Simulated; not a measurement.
# Ba2Fe2Se2OF2: which magnetic order is lowest

Aim: find out whether Ba2Fe2Se2OF2 carries moments, and which collinear order costs least.

Calculated with an electronic-structure code; PBE with U = 4.5 eV on Fe d; plane-wave spin-polarised DFT, collinear, PAW, self-consistent single point; PAW set soft_1.

In doubt: warnings of the run leave room for a lower electronic state, so energies may not be the lowest and differences between runs may mislead.

### 1. Starting point

It takes space group I4/mmm (No. 139, tetragonal). Conventional cell: a = 4.195 Å, b = 4.195 Å, c = 19.522 Å, α = 90.00°, β = 90.00°, γ = 90.00°. Ba has 4 F at 2.62 Å and 1 O at 3.31 Å and 4 Se at 3.35 Å nearest. Nearest to Fe lie 2 O at 2.10 Å and 4 Se at 2.73 Å. Nearest to Se lie 4 Fe at 2.73 Å and 4 Ba at 3.35 Å. O has 4 Fe at 2.10 Å and 2 Ba at 3.31 Å nearest. Nearest to F lie 4 Ba at 2.62 Å. Farther neighbours and most contacts between anions are not listed.

### 2. Run 1 (ferro ++)

A self-consistent run from these starting moments shows which magnetic state they lead to.

All moments start parallel, the simplest order.

The input, input.yaml:

```yaml
crystal:
  lattice:
    - [-2.0973, 2.0973, 9.761]
    - [2.0973, -2.0973, 9.761]
    - [2.0973, 2.0973, -9.761]
  atoms:
    - { symbol: Ba, position: [0.669425, 0.669425, 0.0] }
    - { symbol: Ba, position: [0.330575, 0.330575, 0.0] }
    - { symbol: Fe, position: [0.0, 0.5, 0.5], spin: 4.0 }
    - { symbol: Fe, position: [0.5, 0.0, 0.5], spin: 4.0 }
    - { symbol: Se, position: [0.08982, 0.08982, 0.0] }
    - { symbol: Se, position: [0.91018, 0.91018, 0.0] }
    - { symbol: O, position: [0.5, 0.5, 0.0] }
    - { symbol: F, position: [0.25, 0.75, 0.5] }
    - { symbol: F, position: [0.75, 0.25, 0.5] }
magnetization:
  spin_polarized: true
kpoints:
  mp_grid: { grid: [8, 8, 8] }
hamiltonian:
  xc: pbe
  hubbard:
    sites: [{ species: Fe, l: d, u_eff: 4.5 }]
    projectors: ortho-atomic
  pseudopotentials: { kind: paw, paw: { folder: soft_1 } }
scf:
  occupations: { method: fermi_dirac, width: 0.05 }
checkpoint:
  write: ground.run
  compress: false
  write_wavefunctions: false
  write_every: 100000
```

The run is started by

```console
$ dft run input.yaml --threads 4 --pin off --max-ram 15360MiB --backend cpu --events-out ev --progress --plain --runs-dir out
```

Numbers of over 12 decimals in the logs are rounded to 6 here.

The program printed:

```text
basis.fft_grid_basis auto: the FFT boxes are laid along the combinations [[1, 0, 1], [0, 1, 1], [0, 0, 1]] of the cell's own vectors, 4.195, 4.195 and 10.202 Å long. The dense box has 30×30×72 points. Along the cell's own vectors, as sized, it would have 72×72×72, 5.76 times as many. Of the 16 symmetry operations that the crystal satisfies within crystal.symmetry.tolerance (time reversal apart; of a slab, those that  [...]
Engine: dft, aarch64-unknown-linux-gnu
Pseudopotentials: kind: paw
Pseudopotential: Ba, paw, valence charge 10, recommended cutoff 420 eV (normal), soft_1/Ba.paw
Pseudopotential: Fe, paw, valence charge 16, recommended cutoff 420 eV (normal), soft_1/Fe.paw
Pseudopotential: Se, paw, valence charge 16, recommended cutoff 420 eV (normal), soft_1/Se.paw
Pseudopotential: O, paw, valence charge 6, recommended cutoff 420 eV (normal), soft_1/O.paw
Pseudopotential: F, paw, valence charge 7, recommended cutoff 420 eV (normal), soft_1/F.paw
Functional definition: PBE
  parameter kappa = 0.804
  parameter beta = 0.066725
  exchange = pbe_x(kappa = kappa, mu = beta*pi^2/3)
  correlation = pbe_c(beta = beta)
Crystal: 9 atoms, lattice volume = 171.742 Å³
Basis set: ecut = 420 eV, 3309 PW (Γ), FFT grids on a1+a3, a2+a3, a3
Bands: 68, of which v1, the nominal top of the filled ones, is band 52 counted from 1 (51 counted from 0)
Symmetry: 16 space group operations
Space group: I4/mmm (ITA 139), of the structure as read, at distance tolerance 5.6e-5 Å
Magnetic group: BNS 139.531 (UNI 1191), of the structure as read, at distance tolerance 5.6e-5 Å
k-points: 59 of 512
Non-local potential: Ba, projectors of the file, l = 0: 3, l = 1: 2, l = 2: 2, l = 3: 2
Non-local potential: Fe, projectors of the file, l = 0: 3, l = 1: 2, l = 2: 3, l = 3: 1
Non-local potential: Se, projectors of the file, l = 0: 2, l = 1: 2, l = 2: 3, l = 3: 1
Non-local potential: O, projectors of the file, l = 0: 2, l = 1: 2, l = 2: 1
Non-local potential: F, projectors of the file, l = 0: 2, l = 1: 2, l = 2: 1
PAW form: soft (Blöchl's): semilocal exchange-correlation on the pseudo side does not see the compensation charge
PAW one-centre angular grid: Ba, 194 points (default); XC on 64 Gauss nodes
PAW one-centre angular grid: Fe, 590 points (default); XC on 64 Gauss nodes
PAW one-centre angular grid: Se, 590 points (default); XC on 64 Gauss nodes
PAW one-centre angular grid: O, 110 points (default); XC on 64 Gauss nodes
PAW one-centre angular grid: F, 110 points (default); XC on 64 Gauss nodes
Initial density: superposition of atomic densities (chi_scale 0.1, normalization cell, long waves kept whole (reshape's long-wave potential 1.85 eV rms))
Starting moments: Σ|m| = 8 μB on 2 of 9 sites
Initial wavefunctions: pseudopotential atomic-orbital guess
Functional: x = pbe(κ = 0.804, μ = 0.219515), c = pbe(β = 0.066725)
SCF iter   1: F=—  HF=-34068.450469 eV  |F-HF|=—  |Δ(HF+E_count)|=         —  Δρ=4.16e-1 (↑2.43e-1 ↓4.16e-1)  dr2=1.78e3  dr2_m=3.79e1  M=0.621 μB ∫|m|=0.763 μB  β_m=0.30  ethr=3.10e-3  ⟨swp⟩=8.9  Hψ=37953  notcnv=0  defer=21
preconditioner: auto → Kerker (q_TF=auto, 2.509 Å⁻¹)  [metal: Δε(μ)=0.009 eV  Ē_g=12.473 eV  σ=0.050 eV  W_gap=0.05  n_scr=50 (ndim 8)  ℏωp=22.5 eV  f_vac=0.000  D(μ)=4.64/eV (n_scr^D=34)]
spin=Collinear: Kerker preconditioning applied to the charge; magnetization (m = ρ↑ − ρ↓) channel mixes plain (no charge-response kernel on spin).
SCF iter   2: F=—  HF=-34003.394123 eV  |F-HF|=—  |Δ(HF+E_count)|=    6.51e1  Δρ=1.39e-1 (↑1.00e-1 ↓1.39e-1)  dr2=6.01e1  dr2_m=1.95e0  M=8.001 μB ∫|m|=8.080 μB  β_m=1.00  ethr=3.10e-3  ⟨swp⟩=6.1  Hψ=26330  notcnv=0  defer=529
SCF iter   3: F=—  HF=-33991.060994 eV  |F-HF|=—  |Δ(HF+E_count)|=    1.23e1  Δρ=5.59e-2 (↑4.63e-2 ↓5.59e-2)  dr2=1.55e1  dr2_m=1.12e-1  M=8.000 μB ∫|m|=8.077 μB  β_m=1.00  ethr=3.10e-3  ⟨swp⟩=3.9  Hψ=19376  notcnv=0  defer=770
SCF iter   4: F=—  HF=-33989.701334 eV  |F-HF|=—  |Δ(HF+E_count)|=    1.36e0  Δρ=2.92e-2 (↑1.53e-2 ↓2.92e-2)  dr2=1.03e1  dr2_m=1.72e-1  M=7.461 μB ∫|m|=7.549 μB  β_m=0.30  ethr=3.10e-3  ⟨swp⟩=3.2  Hψ=17859  notcnv=0  defer=979
Mixer restart at iter 4: flushing history
spin-set hold released at iteration 4 (site moments contracting): the magnetisation degrees of freedom join the quasi-Newton model from the next iteration; the mixer history was flushed
SCF iter   5: F=—  HF=-33989.885865 eV  |F-HF|=—  |Δ(HF+E_count)|=   1.85e-1  Δρ=1.88e-2 (↑9.55e-3 ↓1.88e-2)  dr2=5.62e0  dr2_m=8.76e-2  M=7.816 μB ∫|m|=7.886 μB  β_m=0.48  ethr=3.10e-3  ⟨swp⟩=2.6  Hψ=12067  notcnv=0  defer=961
SCF iter   6: F=—  HF=-33990.724004 eV  |F-HF|=—  |Δ(HF+E_count)|=   8.38e-1  Δρ=1.20e-2 (↑8.82e-3 ↓1.20e-2)  dr2=3.59e0  dr2_m=4.21e-2  M=7.985 μB ∫|m|=8.029 μB  β_m=0.41  ethr=3.10e-3  ⟨swp⟩=2.5  Hψ=11616  notcnv=0  defer=982
SCF iter   7: F=—  HF=-33990.530600 eV  |F-HF|=—  |Δ(HF+E_count)|=   1.93e-1  Δρ=5.17e-3 (↑4.53e-3 ↓5.17e-3)  dr2=1.81e0  dr2_m=2.57e-3  M=8.000 μB ∫|m|=8.034 μB  β_m=0.58  ethr=3.10e-3  ⟨swp⟩=2.8  Hψ=9469  notcnv=0  defer=943
SCF iter   8: F=—  HF=-33990.323795 eV  |F-HF|=—  |Δ(HF+E_count)|=   2.07e-1  Δρ=6.55e-3 (↑3.79e-3 ↓6.55e-3)  dr2=1.22e0  dr2_m=8.34e-3  M=8.000 μB ∫|m|=8.031 μB  β_m=0.79  ethr=1.74e-3  ⟨swp⟩=2.6  Hψ=8802  notcnv=0  defer=916
SCF iter   9: F=—  HF=-33990.152604 eV  |F-HF|=—  |Δ(HF+E_count)|=   1.71e-1  Δρ=5.97e-3 (↑4.46e-3 ↓5.97e-3)  dr2=3.81e-1  dr2_m=4.24e-3  M=8.000 μB ∫|m|=8.028 μB  β_m=0.70  ethr=1.17e-3  ⟨swp⟩=4.2  Hψ=13418  notcnv=0  defer=914
[...]
SCF iter  16: F=—  HF=-33990.076386 eV  |F-HF|=—  |Δ(HF+E_count)|=   5.44e-6  Δρ=2.52e-5 (↑2.16e-5 ↓2.52e-5)  dr2=3.18e-6  dr2_m=5.52e-8  M=8.000 μB ∫|m|=8.031 μB  β_m=0.84  ethr=7.09e-9  ⟨swp⟩=2.0  Hψ=13147  notcnv=0  defer=891
SCF iter  17: F=—  HF=-33990.076386 eV  |F-HF|=—  |Δ(HF+E_count)|=   7.62e-8  Δρ=9.71e-6 (↑7.00e-6 ↓9.71e-6)  dr2=4.30e-7  dr2_m=1.61e-8  M=8.000 μB ∫|m|=8.031 μB  β_m=0.92  ethr=3.05e-9  ⟨swp⟩=2.0  Hψ=13039  notcnv=0  defer=891
SCF iter  18: F=—  HF=-33990.076386 eV  |F-HF|=—  |Δ(HF+E_count)|=   2.17e-7  Δρ=4.35e-6 (↑2.11e-6 ↓4.35e-6)  dr2=1.22e-7  dr2_m=5.11e-9  M=8.000 μB ∫|m|=8.031 μB  β_m=0.96  ethr=4.14e-10  ⟨swp⟩=2.0  Hψ=10832  notcnv=0  defer=891
SCF iter  19: F=—  HF=-33990.076386 eV  |F-HF|=—  |Δ(HF+E_count)|=   4.39e-8  Δρ=3.12e-6 (↑2.64e-6 ↓3.12e-6)  dr2=1.04e-7  dr2_m=1.65e-9  M=8.000 μB ∫|m|=8.031 μB  β_m=0.98  ethr=9.62e-11  ⟨swp⟩=13.3  Hψ=35880  notcnv=0
SCF iter  20: F=-33990.076386 eV  HF=-33990.076386 eV  |F-HF|=1.03e-8  |Δ(HF+E_count)|=   2.41e-9  Δρ=1.02e-6 (↑7.00e-7 ↓1.02e-6)  dr2=1.23e-8  dr2_m=1.45e-10  M=8.000 μB ∫|m|=8.031 μB  ethr=9.62e-11  ⟨swp⟩=2.1  Hψ=14657  notcnv=0
SCF 1 converged in 20 iterations: F = -33990.076386 eV  dr2 = 1.23e-8
  greatest PAW one-centre occupation: 1.002 electrons in one spin orbital (limit 2), on the Fe atom at site 3 (counted from 0), in its partial waves of l = 1
Symmetry: 8 space group operations
k-points: 78 of 512
Initial density: read from a saved state, or passed on in memory by an earlier SCF of this step, an earlier step, the calling program or the single point that the run made first
Starting moments: Σ|m| = 8 μB on 2 of 9 sites; this step starts from the density that it was given
Initial wavefunctions: those read from a saved state, or passed on in memory by an earlier step or the calling program
iter 1 solved again at ethr=1.17e-11 eV; its pass at ethr=9.62e-7 eV (dr2=1.22e-8 eV) is discarded
SCF iter   1: F=—  HF=-33990.076386 eV  |F-HF|=—  |Δ(HF+E_count)|=         —  Δρ=1.02e-6 (↑6.95e-7 ↓1.02e-6)  dr2=1.21e-8  dr2_m=1.50e-10  M=8.000 μB ∫|m|=8.031 μB  ethr=1.17e-11  ⟨swp⟩=1.0  Hψ=44758  notcnv=0
preconditioner: auto → Resta (q_TF=auto, 2.509 Å⁻¹)  ε∞=4.4  [insulator: Δε(μ)=1.463 eV  Ē_g=12.305 eV  σ=0.050 eV  W_gap=1.00  n_scr=50 (ndim 8)  ℏωp=22.7 eV  f_vac=0.023  D(μ)=0.00/eV (n_scr^D=0)  ε∞_Penn≈4.4]
spin=Collinear: Resta preconditioning applied to the charge; magnetization (m = ρ↑ − ρ↓) channel mixes plain (no charge-response kernel on spin).
SCF iter   2: F=—  HF=-33990.074225 eV  |F-HF|=—  |Δ(HF+E_count)|=   2.16e-3  Δρ=4.11e-4 (↑3.30e-4 ↓4.11e-4)  dr2=3.09e-4  dr2_m=3.63e-6  M=8.000 μB ∫|m|=8.030 μB  ethr=9.62e-7  ⟨swp⟩=1.6  Hψ=40949  notcnv=0
SCF iter   3: F=—  HF=-33990.076385 eV  |F-HF|=—  |Δ(HF+E_count)|=   2.16e-3  Δρ=1.21e-5 (↑7.81e-6 ↓1.21e-5)  dr2=5.59e-7  dr2_m=3.49e-8  M=8.000 μB ∫|m|=8.031 μB  ethr=6.99e-7  ⟨swp⟩=1.0  Hψ=22208  notcnv=0
SCF iter   4: F=-33990.076386 eV  HF=-33990.076386 eV  |F-HF|=3.64e-10  |Δ(HF+E_count)|=   1.17e-6  Δρ=5.63e-7 (↑3.91e-7 ↓5.63e-7)  dr2=9.28e-10  dr2_m=8.85e-11  M=8.000 μB ∫|m|=8.031 μB  ethr=9.62e-11  ⟨swp⟩=1.1  Hψ=21850  notcnv=0
SCF 2 converged in 4 iterations: F = -33990.076386 eV  dr2 = 9.28e-10
  greatest PAW one-centre occupation: 1.002 electrons in one spin orbital (limit 2), on the Fe atom at site 2 (counted from 0), in its partial waves of l = 1
an SCF along what the orbitals of the run's state read of its open shells (or to have them read: on a GPU, or by another smearing), with 8 of the crystal's symmetry operations given up (78 k-points in place of 59), reached no lower state that the run goes on to. This is no proof of a minimum
WARN: an SCF from antiferromagnetic starting moments (0.00, 0.00, -4.00, 4.00, 0.00, 0.00, 0.00, 0.00, 0.00 Bohr magnetons, atom by atom) was not made, by what the run has read of turns of its moments that order reads lower: the deck asks for what bars it, or types moments that do (magnetization.spin_polarized, in the input reference, names some of the keys), or the run goes by scf.lower_state_search: light, the default, which as a rule tries one only behind a close that has lost an order of both signs, or on which an open d or half-filled 4f shell of a PAW file has lost a moment that was set nearer to Hund's than to what is left; [rest of the remark cut]
SCF converged after 20 iterations
Magnetization: 8.0000 μB (56.0000 up, 48.0000 down)
Absolute magnetization: 8.0258 μB (∫|ρ↑−ρ↓|, with the PAW one-centre terms)
Spin contamination: 0.0186 ħ² per cell (⟨S²⟩ above its minimum at these occupations)
Per-site moments (μB) at R_I (Å): [(0.00910399, 1.081423), (0.00910399, 1.081423), (3.369078, 0.86513625), (3.369078, 0.86513625), (0.095720, 1.127666), (0.095720, 1.127666), (0.185547, 0.86513625), (0.00251716, 1.081423), (0.00251716, 1.081423)]
Free energy (F): -33990.076386 eV
Harris-Foulkes:  -33990.076386 eV  (|F-HF|=1.03e-8)
Internal energy: -33990.076386 eV  (E = F + TS)
E sigma→0 (E₀):  -33990.076386 eV
Entropy (-TS):   -0.000000 eV (-0.000 meV/atom)
Fermi energy:    10.107237 eV
--- Per-component energies (eV) ---
  E_band       = -1511.215037
  E_kinetic    = 1752.814992
  E_local      = -16354.697701  (includes V_loc(G=0)·N_el)
  E_nonlocal   = 299.374808
  E_hartree    = 7564.635437
  E_xc         = -1011.825623
  E_vxc        = -1007.622114  (∫ρ·V_xc dr)
  E_hubbard    = 1.657097  (on-site DFT+U / exact-exchange correction)
  E_vhub       = -25.115631  (the Hubbard potential's part of the band-sum identity)
  E_paw        = -17992.833839  (= ΣΔE_a)
  E_vpaw       = -1305.235532  (= ΣTr[D̂ρ^β])
  E_aug_tail   = -0.000332  (compensation charges beyond the density's cutoff)
  E_ewald      = -8249.201224
  E_smearing   = -0.000000  (= −TS)
  E_closure    = -0.000000  (closes the sum)
  Σ components = -33990.076386   (vs F -33990.076386, Δ=0.00e0)
Occupation matrices written to <dir>
```

Elapsed: 2.3 min, on 4 threads of Arm Neoverse V2, shared host; peak memory 4.4 GiB; 8.8 min of CPU time.

In the SCF lines HF is the Harris–Foulkes energy and dr2 the Hartree energy of the density residual, in eV; the loop may stop once dr2 is under the threshold and the program's other checks hold. Hψ counts applications of the Hamiltonian.

Site moment by atom:

```tsv
atom	site moment (μB)
Ba1	0.01
Ba2	0.01
Fe3	3.37
Fe4	3.37
Se5	0.10
Se6	0.10
O7	0.19
F8	0.00
F9	0.00
```

The run ends ferromagnetic, with moments up to 3.37 μB.

[end of part 1 of 2]

[Logs and program files are shortened in this print: banners, set-up blocks, solver, clock and traceback lines can be left out without a mark of their own.]

[Logs are printed without paths, hosts, clocks, repeated set-up lines and the standing remarks that a program may print on its own settings, such as how far it seeks lower states.]

[Hosts, paths, dates, database ids (printed as entryN), source tags and the programs' standing remarks are cut or masked in the printed files.]

[Where a cell is said to come from a database of computed structures, the database is the Materials Project.]
